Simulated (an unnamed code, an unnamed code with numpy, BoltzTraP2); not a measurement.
# ScHO2: band edges, effective masses and transport, part 3 of 3

Wanted: the gap, valleys, effective masses and constant-relaxation-time transport of ScHO2.

unnamed code; DFT PBEsol+D3(BJ), scalar-relativistic, plane waves, PAW.

So far, hole density-of-states mass at 300 K (m_e): step 9 (transport from the interpolated bands) 6.33.

## Step 10: The same bands in BoltzTraP2

A public code on the same bands checks the own sums.

This step: DFT PBEsol+D3(BJ), scalar-relativistic, plane waves, PAW; rigid bands, constant relaxation time (BoltzTraP2 26.3.1).

Launch:

```bash
> btp2 -vv -n 2 interpolate -m 10 -e -0.14 -E 0.14 boltztrap.boltztrap
> btp2 -vv -n 2 integrate interpolation.bt2 200:900:200
```

Run time: 7.1 s. Hardware: 2 threads of Arm Neoverse V1, shared host; peak memory 0.49 GiB.

Resolved: 1.6 or more steps of the interpolation mesh to the thermal or Fermi wavevector, and some 400 points in the thermal shell; interpolated between the rows of .condtens and .halltens to the stated doping; y agrees with x. Transport, by row, the first 40 of 48 rows:

```csv
T (K),"doping (cm^-3, + holes)",mu - E_VBM (eV),S x (uV/K),S z (uV/K),sigma/tau x (1/(Ω m s)),sigma/tau z (1/(Ω m s)),kappa_e/tau x (W/(m K s)),kappa_e/tau z (W/(m K s)),"R_H xyz, B along z (cm³/C)",resolved by the mesh
200,-1.00e21,4.158,-71.3,-68.4,2.26e19,1.13e19,1.02e14,5.04e13,-0.00477,yes
200,-3.00e20,4.1,-136.6,-131.8,6.94e18,3.60e18,2.87e13,1.48e13,-0.0161,yes
200,-1.00e20,4.068,-215.7,-209.1,2.32e18,1.24e18,9.10e12,4.79e12,-0.0483,yes
200,-3.00e19,4.043,-313.7,-306.1,6.97e17,3.78e17,2.64e12,1.41e12,-0.16,yes
200,-1.00e19,4.022,-406.7,-398.8,2.32e17,1.27e17,8.72e11,4.65e11,-0.481,yes
200,-1.00e18,3.982,-604.4,-596.2,2.32e16,1.27e16,8.65e10,4.63e10,-4.81,yes
200,1.00e18,0.0945,665.9,669.5,7.98e15,5.86e16,2.40e10,1.79e11,1.47,yes
200,1.00e19,0.0545,467.7,471.2,7.98e16,5.86e17,2.41e11,1.80e12,0.146,yes
200,3.00e19,0.035,373.3,376.8,2.39e17,1.76e18,7.28e11,5.42e12,0.0481,yes
200,1.00e20,0.0123,270.5,273.8,7.93e17,5.85e18,2.46e12,1.84e13,0.0139,yes
200,3.00e20,-0.0124,178.3,181,2.35e18,1.75e19,7.74e12,5.84e13,0.00432,yes
200,1.00e21,-0.0565,84.2,87.4,7.59e18,5.77e19,3.01e13,2.28e14,0.00135,no
400,-1.00e21,4.147,-128.9,-122.6,2.21e19,1.08e19,1.84e14,8.62e13,-0.00475,yes
400,-3.00e20,4.078,-214.2,-207.7,6.78e18,3.43e18,5.28e13,2.55e13,-0.016,yes
400,-1.00e20,4.031,-302.9,-295.9,2.27e18,1.16e18,1.72e13,8.44e12,-0.048,yes
400,-3.00e19,3.986,-404.4,-397.1,6.84e17,3.51e17,5.13e12,2.52e12,-0.16,yes
400,-1.00e19,3.948,-498.4,-491.1,2.28e17,1.17e17,1.70e12,8.38e11,-0.48,yes
400,-1.00e18,3.868,-696.5,-689.1,2.28e16,1.17e16,1.69e11,8.36e10,-4.8,yes
400,1.00e18,0.2187,733.1,733,7.68e15,5.75e16,4.99e10,3.45e11,1.8,yes
400,1.00e19,0.1391,534.9,534.7,7.68e16,5.75e17,5.03e11,3.47e12,0.18,yes
400,3.00e19,0.1008,440.3,440.1,2.30e17,1.72e18,1.52e12,1.04e13,0.0602,yes
400,1.00e20,0.0574,337,336.5,7.66e17,5.74e18,5.13e12,3.52e13,0.0183,yes
400,3.00e20,0.0143,243.5,242.5,2.28e18,1.72e19,1.60e13,1.09e14,0.00635,yes
400,1.00e21,-0.0472,146.6,142.5,7.49e18,5.66e19,6.00e13,3.99e14,0.00239,yes
600,-1.00e21,4.128,-173.3,-162.7,2.14e19,1.02e19,2.56e14,1.10e14,-0.00473,yes
600,-3.00e20,4.044,-265.8,-255.9,6.57e18,3.21e18,7.52e13,3.31e13,-0.0159,yes
600,-1.00e20,3.98,-357,-347.1,2.20e18,1.09e18,2.48e13,1.10e13,-0.0477,yes
600,-3.00e19,3.915,-459.5,-449.6,6.62e17,3.28e17,7.42e12,3.31e12,-0.159,yes
600,-1.00e19,3.858,-553.8,-543.9,2.21e17,1.09e17,2.47e12,1.10e12,-0.477,yes
600,-1.00e18,3.739,-751.9,-742.1,2.21e16,1.10e16,2.45e11,1.10e11,-4.77,yes
600,1.00e18,0.3532,780.7,770.6,7.64e15,5.61e16,8.43e10,4.95e11,2.95,yes
600,1.00e19,0.234,582.6,572.3,7.65e16,5.61e17,8.53e11,4.98e12,0.295,yes
600,3.00e19,0.1767,488.1,477.7,2.29e17,1.68e18,2.57e12,1.50e13,0.099,yes
600,1.00e20,0.1127,384.8,374.1,7.64e17,5.60e18,8.64e12,5.02e13,0.0302,yes
600,3.00e20,0.051,291.6,279.9,2.29e18,1.67e19,2.65e13,1.53e14,0.0106,yes
600,1.00e21,-0.0293,194.1,178.4,7.62e18,5.50e19,9.51e13,5.41e14,0.00383,yes
800,-1.00e21,4.102,-208.4,-192.2,2.07e19,9.52e18,3.17e14,1.21e14,-0.00471,yes
800,-3.00e20,4,-304.4,-289.4,6.34e18,2.98e18,9.45e13,3.71e13,-0.0158,yes
800,-1.00e20,3.919,-396.7,-382,2.12e18,1.01e18,3.14e13,1.24e13,-0.0474,yes
800,-3.00e19,3.834,-499.6,-485.1,6.38e17,3.04e17,9.41e12,3.73e12,-0.158,yes
```

Where its mesh resolves the carriers it lies within 1 µV/K of the own sums, in the mean over directions.

## Step 11: Transport again, with the gap or the interpolation changed

Another number of star functions tests whether the interpolation has settled.

This step: DFT PBEsol+D3(BJ), scalar-relativistic, plane waves, PAW (unnamed code with numpy post-processing).

This step gave:

* hole density-of-states mass at 300 K: 6.31 m_e, all valleys

Mean of the diagonal. Seebeck coefficient against n-type doping:

```csv
n-type doping (cm^-3),300 K (μV/K),600 K (μV/K),900 K (μV/K)
1.0e17,-854,-947,-1002
1.0e18,-656,-749,-803
3.0e18,-561,-654,-708
1.0e19,-458,-550,-605
3.0e19,-364,-456,-510
1.0e20,-264,-354,-407
3.0e20,-178,-262,-314
1.0e21,-100,-170,-217
```

Mean of the diagonal. Table of Seebeck coefficient by p-type doping:

```csv
p-type doping (cm^-3),300 K (μV/K),600 K (μV/K),900 K (μV/K)
1.0e17,904,976,1025
1.0e18,706,778,826
3.0e18,611,683,732
1.0e19,507,580,628
3.0e19,413,485,533
1.0e20,309,382,430
3.0e20,216,288,336
1.0e21,119,189,235
```

Settings: bands on 15×15×15 points, 4591 star functions (12 a point), sums on 120×120×120; no shift of the gap.

For p-type 1e18 cm⁻³ at 900 K the Seebeck coefficient goes from 826 to 826 µV/K.

## Step 12: Summary of results

| Quantity | Value |
| --- | --- |
| gap | 4.059 eV, indirect |
| valence-band maximum | Γ–S0 at 0.36 |
| conduction-band minimum | F |
| electron masses (mₑ) | 0.788, 1.54, 3.28 |
| electron valleys | 3 |
| hole masses (mₑ) | 0.468, 1.94, 9.83 |
| hole valleys | 6 |
| Seebeck coefficient at 300 K, n-type 1e19 cm⁻³ (x, y, z) | -460, -460, -454 µV/K |
| Seebeck coefficient at 300 K, p-type 1e19 cm⁻³ (x, y, z) | 506, 506, 509 µV/K |

In words: ScHO2 has an indirect gap of 4.06 eV at this level, from Γ–S0 at 0.36 to F, with conductivity masses of 1.4 mₑ (from the curvature) for electrons and 1.1 mₑ for holes. The conduction valley is strongly anisotropic: its heaviest mass is 4.2 times its lightest. At 1e20 cm⁻³ and 300 K the power factor over τ is larger for holes, by a factor of 1.7; equal relaxation times are assumed, which favours heavy bands. BoltzTraP2 and the finer own interpolation differ by 0 µV/K in the median over 12 shared points, 0 at most. Between 1e17 and 1e18 cm⁻³ the Seebeck coefficient of holes falls by 198 µV/K, the (k/e) ln 10 = 198 µV/K a decade of a non-degenerate gas. At 300 K and 1e18 cm⁻³ the holes give a Lorenz number of 1.51e-8 V²/K², against 1.86e-8 for one parabolic band: bands that are flat along one direction or narrow against kT pull it down (1.49e-8 in two dimensions). Semilocal functionals usually give gaps that are too small, and light masses that are too light along with them. A zone-centre mode is imaginary: this structure is unstable and would distort. Heavy hole masses rest on level differences of a few meV, which the changing plane-wave count disturbs at this cutoff; they can be off by a quarter.

[Launcher and loader lines and one remark on files are left out of these logs.]

[Logs are printed without paths, hosts, clocks, repeated set-up lines and the standing remarks that a program may print on its own settings, such as how far it seeks lower states.]

[Hosts, paths, dates, database ids (printed as entryN), source tags and the programs' standing remarks are cut or masked in the printed files.]
